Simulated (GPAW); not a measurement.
# Al (Aluminum, Fm-3m): the Al K absorption edge, part 2 of 2

Aim: the near-edge shape at the Al K edge of Al (Aluminum, Fm-3m), and what the core hole does to it.

GPAW 26.7.0; X-ray absorption from dipole matrix elements to empty bands, plane-wave PAW PBE.

So far. Step 2 (Ground state of the crystal): The mesh shows no gap, so the system is treated as a metal and the core electron is put at the Fermi level (neutral cell). Step 3 (Spectrum without a core hole, Al atom 1): Main maxima below 22 eV (height): 1.5 eV (0.66), 3.3 eV (0.76), 6.3 eV (1.18) and 15.2 eV (1.29). A K edge sees empty p states on the absorber.

## (5) Spectrum with XCH, Al atom 1

The holes are 5.7 Å apart. In GPAW the data set carries the hole's charge, so charge=0 means a charged cell and charge=-1 a neutral one. The excited electron is kept in the cell, where it fills the lowest empty states and screens the hole. After the field has converged, empty bands are computed with the density fixed and the dipole matrix elements are summed.

File xas.py:

```python
import numpy as np
from ase import Atoms
from ase.parallel import parprint, paropen
from gpaw import GPAW, PW, FermiDirac, Mixer, MixerDif, setup_paths
from gpaw.test import gen
setup_paths.insert(0, '.')
gen('Al', name='fch1s', xcname='PBE', corehole=(1, 0, 1), write_xml=True)

atoms = Atoms('Al8',
    cell=[[0, 4.04961, 4.04961],
     [4.04961, 0, 4.04961],
     [4.04961, 4.04961, 0]],
    scaled_positions=[[0, 0, 0],
     [0, 0, 0.5],
     [0, 0.5, 0],
     [0.5, 0, 0],
     [0, 0.5, 0.5],
     [0.5, 0, 0.5],
     [0.5, 0.5, 0],
     [0.5, 0.5, 0.5]],
    pbc=True)
atoms.calc = calc = GPAW(legacy_gpaw=True, mode=PW(430), xc='PBE', setups={0: 'fch1s'},
    kpts={'size': (5, 5, 5), 'gamma': True}, occupations=FermiDirac(0.1),
    charge=-1, mixer=Mixer(0.1, 5, 50), maxiter=150,
    convergence={'density': 0.0001}, txt='scf.txt')
energy = atoms.get_potential_energy() + calc.get_reference_energy()
ef = calc.get_fermi_level()
out = dict(energy=energy, fermi=ef, forces=atoms.get_forces().tolist())
parprint(f'all-electron energy {energy:.4f} eV, Fermi level {ef:.4f} eV')
ev = np.array([[calc.get_eigenvalues(k, s) for k in range(len(calc.get_ibz_k_points()))] for s in range(calc.get_number_of_spins())])
out['homo'], out['lumo'], out['counts'] = ev[ev < ef].max(), ev[ev > ef].min(), sorted(set((ev < ef).sum((0, 2)).tolist()))

from gpaw.xas import XAS
nb = int(calc.get_number_of_electrons() / 2) + 82
nscf = calc.fixed_density(kpts={'size': (7, 7, 7), 'gamma': True},
    convergence={'eigenstates': 1.0}, txt='nscf.txt')
nscf.diagonalize_full_hamiltonian(nbands=nb)
cell = atoms.cell.array
ops = [cell.T @ U.T @ np.linalg.inv(cell.T) for U in nscf.wfs.kd.symmetry.op_scc]
cut = ef  # filled below, empty above
E = np.arange(-6, 34, 0.1)
fwhm = np.interp(E, [4, 25], [0.9, 3.5])
Y, X, zero, highest = 0, 0, 1e9, 1e9
for spin in range(nscf.get_number_of_spins()):
    xas = XAS(nscf, mode='all', center=0, spin=spin)
    eps = xas.eps_kn
    d = xas.sigma_cmkn  # core-to-band dipole matrix elements, k weights included
    T = np.einsum('amkn,bmkn->abkn', d, d.conj()).real
    T = sum(np.einsum('ai,ijkn,bj->abkn', R, T, R) for R in ops) / len(ops)
    zero, highest = min(zero, eps[eps > cut].min()), min(highest, eps[:, -1].min())
    lines = [(eps, T)] if spin == 0 else lines + [(eps, T)]
for eps, T in lines:
    f = np.einsum('aakn->akn', T).reshape(3, -1)
    x = eps.ravel() - zero
    w = np.interp(x, E, fwhm) / 2.35482
    g = np.exp(-0.5 * ((E[:, None] - x) / w) ** 2) / (w * (2 * np.pi) ** 0.5)
    Y = Y + (f * (x >= 0)) @ g.T
    X = X + (f * (x < 0)) @ g.T
out.update(E=E.round(2).tolist(), xas=Y.tolist(), xes=X.tolist(), zero=zero, valid=highest - zero, nk=len(eps), nb=nb)
for i in range(0, len(E), 10):
    parprint(f'{E[i]:7.2f}', *(f'{v:10.3e}' for v in Y[:, i]))
import json
with paropen('out.json', 'w') as f:
    json.dump(out, f)
```

The run is started by

```
$ OMP_NUM_THREADS=1 python xas.py
```

Numbers of over 12 decimals in the logs are rounded to 6 here.

The program printed:

```text
Input parameters:
  charge: -1
  convergence: {density: 0.0001}
  kpts: {gamma: True,
         size: (5, 5, 5)}
  maxiter: 150
  mixer: {backend: pulay,
          beta: 0.1,
          method: separate,
          nmaxold: 5,
          weight: 50}
  mode: {ecut: 430.0,
         name: pw}
  occupations: {fixmagmom: False,
                name: fermi-dirac,
                width: 0.1}
  setups: {0: fch1s}
  xc: PBE

Initialize ...

[... PAW data sets ...]

Reference energy: -51247.181912  # eV

Spin-paired calculation

[... convergence settings ...]
Symmetries present (total): 48
  [... symmetry matrices ...]

125 k-points: 5 x 5 x 5 Monkhorst-Pack grid
10 k-points in the irreducible part of the Brillouin zone
       k-points in crystal coordinates                weights
   0:     0.00000000    0.00000000    0.00000000          1/125
   1:     0.20000000    0.20000000    0.00000000          6/125
   2:     0.20000000    0.20000000    0.20000000          8/125
   3:     0.40000000    0.20000000   -0.20000000         24/125
   4:     0.40000000    0.20000000    0.20000000         12/125
   5:     0.40000000    0.40000000   -0.40000000         24/125
   6:     0.40000000    0.40000000   -0.20000000         12/125
   7:     0.40000000    0.40000000    0.00000000          6/125
   8:     0.40000000    0.40000000    0.20000000         24/125
   9:     0.40000000    0.40000000    0.40000000          8/125

Wave functions: Plane wave expansion
  Cutoff energy: 430.000 eV
  Number of coefficients (min, max): 2668, 2733
  Pulay-stress correction: 0.000000 eV/Ang^3 (de/decut=0.000000)
  Using FFTW library
  Wavefunction extrapolation:
    Improved wavefunction reuse through dual PAW basis

Occupation numbers: Fermi-Dirac:
  width: 0.1000  # eV

Eigensolver
   Davidson(niter=2)

Densities:
  Coarse grid: 28*28*28 grid
  Fine grid: 56*56*56 grid
  Total Charge: 0.000000

Density mixing:
  Method: separate
  Backend: pulay
  Linear mixing parameter: 0.1
  old densities: 5
  Width of damping distribution: 1.1
  Damping of long wavelength oscillations: 50

[... Hamiltonian set-up ...]
Number of atoms: 8
Number of atomic orbitals: 32
Number of bands in calculation: 19
Number of valence electrons: 25
Bands to converge: occupied

... initialized

Initializing position-dependent things.

Density initialized from atomic densities
Creating initial wave functions:
  19 bands from LCAO basis set

                    Al
             Al
               Al

        Al         Al
            Al
             Al
       Al

Atomic positions and initial magnetic moments

Positions:
   0 Al     0.000000    0.000000    0.000000    ( 0.0000,  0.0000,  0.0000)
   1 Al     2.024805    2.024805    0.000000    ( 0.0000,  0.0000,  0.0000)
   2 Al     2.024805    0.000000    2.024805    ( 0.0000,  0.0000,  0.0000)
   3 Al     0.000000    2.024805    2.024805    ( 0.0000,  0.0000,  0.0000)
   4 Al     4.049610    2.024805    2.024805    ( 0.0000,  0.0000,  0.0000)
   5 Al     2.024805    4.049610    2.024805    ( 0.0000,  0.0000,  0.0000)
   6 Al     2.024805    2.024805    4.049610    ( 0.0000,  0.0000,  0.0000)
   7 Al     4.049610    4.049610    4.049610    ( 0.0000,  0.0000,  0.0000)

Unit cell:
           periodic     x           y           z      points  spacing
  1. axis:    yes    0.000000    4.049610    4.049610    28     0.1670
  2. axis:    yes    4.049610    0.000000    4.049610    28     0.1670
  3. axis:    yes    4.049610    4.049610    0.000000    28     0.1670

  Lengths:   5.727013   5.727013   5.727013
  Angles:   60.000000  60.000000  60.000000

Effective grid spacing dv^(1/3) = 0.1822

iter:   1   -40.040181
iter:   2   -39.495224   -2.20  -0.82
iter:   3   -39.010009   -1.77  -0.88
iter:   4   -38.986583   -3.27  -1.09
iter:   5   -38.983562   -3.59  -1.40
iter:   6   -38.986288c  -3.59  -2.12
iter:   7   -38.984535c  -3.57  -2.26
iter:   8   -38.984327c  -3.81  -2.41
iter:   9   -38.982999c  -4.58  -2.54
iter:  10   -38.983001c  -6.40  -3.50
iter:  11   -38.983019c  -7.12  -3.58
iter:  12   -38.983000c  -6.83  -3.67
iter:  13   -38.983008c  -7.22  -3.75
iter:  14   -38.983013c  -7.50c -4.02c

Converged after 14 iterations.

Dipole moment: (-0.000000, -0.000000, -0.000000) |e|*Ang

Energy contributions relative to reference atoms: (reference = -51247.181912)

Kinetic:        +31.595167
Potential:      -19.666301
External:        +0.000000
XC:             -50.739371
Entropy (-ST):   -0.154872
Local:           -0.095071
SIC:             +0.000000
--------------------------
Free energy:    -39.060449
Extrapolated:   -38.983013

Showing only first 2 kpts
 Kpt  Band  Eigenvalues  Occupancy
  0    10      4.05350    2.00000
  0    11      4.05350    2.00000
  0    12      5.08296    2.00000
  0    13      5.57804    2.00000

  1    10      4.74712    2.00000
  1    11      4.78214    2.00000
  1    12      5.65789    2.00000
[...]
Fermi level: 7.25976

No gap
No difference between direct/indirect transitions

Forces in eV/Ang:
  0 Al   -0.00000    0.00000   -0.00000
  1 Al    0.00000    0.00000    0.00000
  2 Al   -0.00000   -0.00000   -0.00000
  3 Al    0.00000    0.00000   -0.00000
  4 Al    0.00000    0.00000    0.00000
  5 Al    0.00000    0.00000    0.00000
  6 Al   -0.00000    0.00000    0.00000
  7 Al    0.00000    0.00000    0.00000
Scalar-relativistic atomic PBE calculation for Al (Aluminium, Z=13)
Core hole in 1s state (1s occupation: 1.0)
450 radial gridpoints.
|------------------------------------------------|
|------------------------------------------------|
[... the atom generator's iteration count ...]

Energy contributions:
-------------------------
Kinetic:     +184.765236
XC:           -14.896209
Potential:   -354.468924
-------------------------
Total:       -184.599897

state      eigenvalue         ekin         rmax
-----------------------------------------------
1s^1.0 :   -60.636300    82.700333        0.077
2s^2.0 :    -5.219564    12.417049        0.471
2p^6.0 :    -3.893803    12.090812        0.390
3s^2.0 :    -0.681863     1.698318        1.791
3p^1.0 :    -0.434383     1.289297        2.020
-----------------------------------------------
(units: Bohr and Hartree)

Generating PAW setup
Kinetic energy of the core from tauc = 180.397025
Cutoffs:
rc(s)=2.050
rc(p)=2.050
rc(d)=2.050
rc(vbar)=1.845
rc(comp)=2.050
rc(nct)=2.050

Kinetic energy of the core states: 180.079303
Charge: 1.0
Core electrons: 9.0
Valence electrons: 3.0
Pseudo-core charge: 0.164936
Shape function alpha=2.380
Pseudo-electron charge 3.417904
state    eigenvalue         norm
--------------------------------
3s(2) :    -0.681863     1.122160
*s    :     0.318137
3p(1) :    -0.434383     1.008647
*p    :     0.565617
*d    :     0.000000
--------------------------------

Diagonalizing with gridspacing h=0.050

state   all-electron     PAW
-------------------------------
3s:      -0.681863    -0.682021
3p:      -0.434383    -0.434559
*d:                   -0.135907
*f:                   -0.021975
-------------------------------
all-electron energy -51286.1649 eV, Fermi level 7.2598 eV
[...]
31.00  6.582e-06  6.582e-06  6.582e-06
  32.00  5.830e-06  5.830e-06  5.830e-06
  33.00  3.838e-06  3.838e-06  3.838e-06
```

It took 17 min on 1 thread of Arm Neoverse V2, shared host; peak memory 0.95 GiB.

The Al K spectrum, Al atom 1, excited-electron core hole (neutral cell) (energy from the lowest empty level; intensity scaled to a mean of 1 over the first 20 eV):

```tsv
E (eV)	intensity
-2.0	0.00
-1.5	0.00
-1.0	0.00
-0.5	0.08
0.0	0.38
0.5	0.69
1.0	0.88
1.5	0.91
2.0	1.00
2.5	1.10
3.0	1.10
3.5	1.11
4.0	1.48
4.5	1.54
5.0	1.38
5.5	1.33
6.0	1.22
6.5	1.13
7.0	0.99
7.5	0.91
8.0	0.92
8.5	0.92
9.0	0.90
9.5	0.92
10.0	0.95
10.5	1.01
11.0	1.11
11.5	1.20
12.0	1.20
12.5	1.14
13.0	1.08
13.5	1.07
14.0	1.06
14.5	1.01
15.0	0.94
15.5	0.90
16.0	0.88
16.5	0.88
17.0	0.85
17.5	0.80
18.0	0.75
18.5	0.72
19.0	0.70
19.5	0.69
20.0	0.67
20.5	0.64
21.0	0.61
21.5	0.56
22.0	0.51
22.5	0.46
23.0	0.41
23.5	0.37
24.0	0.33
24.5	0.29
25.0	0.26
25.5	0.24
26.0	0.23
26.5	0.24
27.0	0.26
27.5	0.30
28.0	0.36
28.5	0.45
29.0	0.55
```

Main maxima below 24 eV (height): 2.8 eV (1.12), 4.3 eV (1.60) and 11.8 eV (1.21). 

The total-energy difference is 1570.97 eV. One term is added: -13.99 eV, since the hole is spin-paired here and a spin-polarised one costs that much less in the free atom (computed apart). The photon energy is then 1556.98 eV. The tabulated edge of the element is 1559 eV. The functional leaves an error of a few eV in such absolute values.

## (6) What the core hole does

Both curves are counted from their own zero, so only the shift of weight within the empty states shows.

```tsv
E (eV)	no hole	XCH
-2.0	0.00	0.00
-1.0	0.00	0.00
0.0	0.23	0.38
1.0	0.56	0.88
2.0	0.61	1.00
3.0	0.71	1.10
4.0	0.77	1.48
5.0	0.96	1.38
6.0	1.16	1.22
7.0	1.13	0.99
8.0	0.99	0.92
9.0	0.93	0.90
10.0	0.94	0.95
11.0	1.02	1.11
12.0	1.15	1.20
13.0	1.22	1.08
14.0	1.23	1.06
15.0	1.28	0.94
16.0	1.25	0.88
17.0	1.19	0.85
18.0	1.13	0.75
19.0	1.04	0.70
20.0	0.96	0.67
21.0	0.90	0.61
22.0	0.82	0.51
```

With each curve scaled to its own mean, the area from −2 to 6 eV with the hole is 6.8 against 4.4, and the centre of weight from −1 to 20 eV moves by -1.5 eV: the hole pulls the absorber's empty states down.

## (7) Results

* absorber and edge: Al K, atom 1 of the ground-state input (counted from 1)
* surroundings: 12 Al at 2.86 Å (cuboctahedral, site symmetry m-3m)
* highest intensity below 16 eV: 4.3 eV above the zero, height 1.60
* photon energy of the zero, with the added terms: 1557.0 eV (raw 1571.0 eV; uncertain by a few eV)

The Al K edge of atom 1, with 12 Al at 2.86 Å (cuboctahedral, site symmetry m-3m), has its highest intensity of the first 16 eV at 4.3 eV above the zero, near 1561 eV in photon energy (uncertain by a few eV), 1.6 times the mean level of the first 20 eV (Gaussian full width 0.9 eV up to 4 eV, rising linearly to 3.5 eV at 25 eV). With each curve scaled to its own mean, the area from −2 to 6 eV with the hole is 6.8 against 4.4, and the centre of weight from −1 to 20 eV moves by -1.5 eV: the hole pulls the absorber's empty states down. 1 further run of this session is left out of this account as redundant. The holes are only 5.7 Å apart, so the shape is probably not converged with cell size; no larger cell was run here. The structure is a published determination, not relaxed.

[Banner, clock and machine lines of the logs are left out without a mark of their own.]

[Logs are printed without paths, hosts, clocks, repeated set-up lines and the standing remarks that a program may print on its own settings, such as how far it seeks lower states.]

[Hosts, paths, dates, database ids (printed as entryN), source tags and the programs' standing remarks are cut or masked in the printed files.]

[Lists of maxima count a maximum above −3 eV only where it reaches 4 % of the highest in the window and stands out from its surroundings by 2 % of it (1.5 % where it reaches 55 %); shoulders and weaker maxima are passed over, and of the rest the first, up to two pre-edge ones and the few strongest are named.]
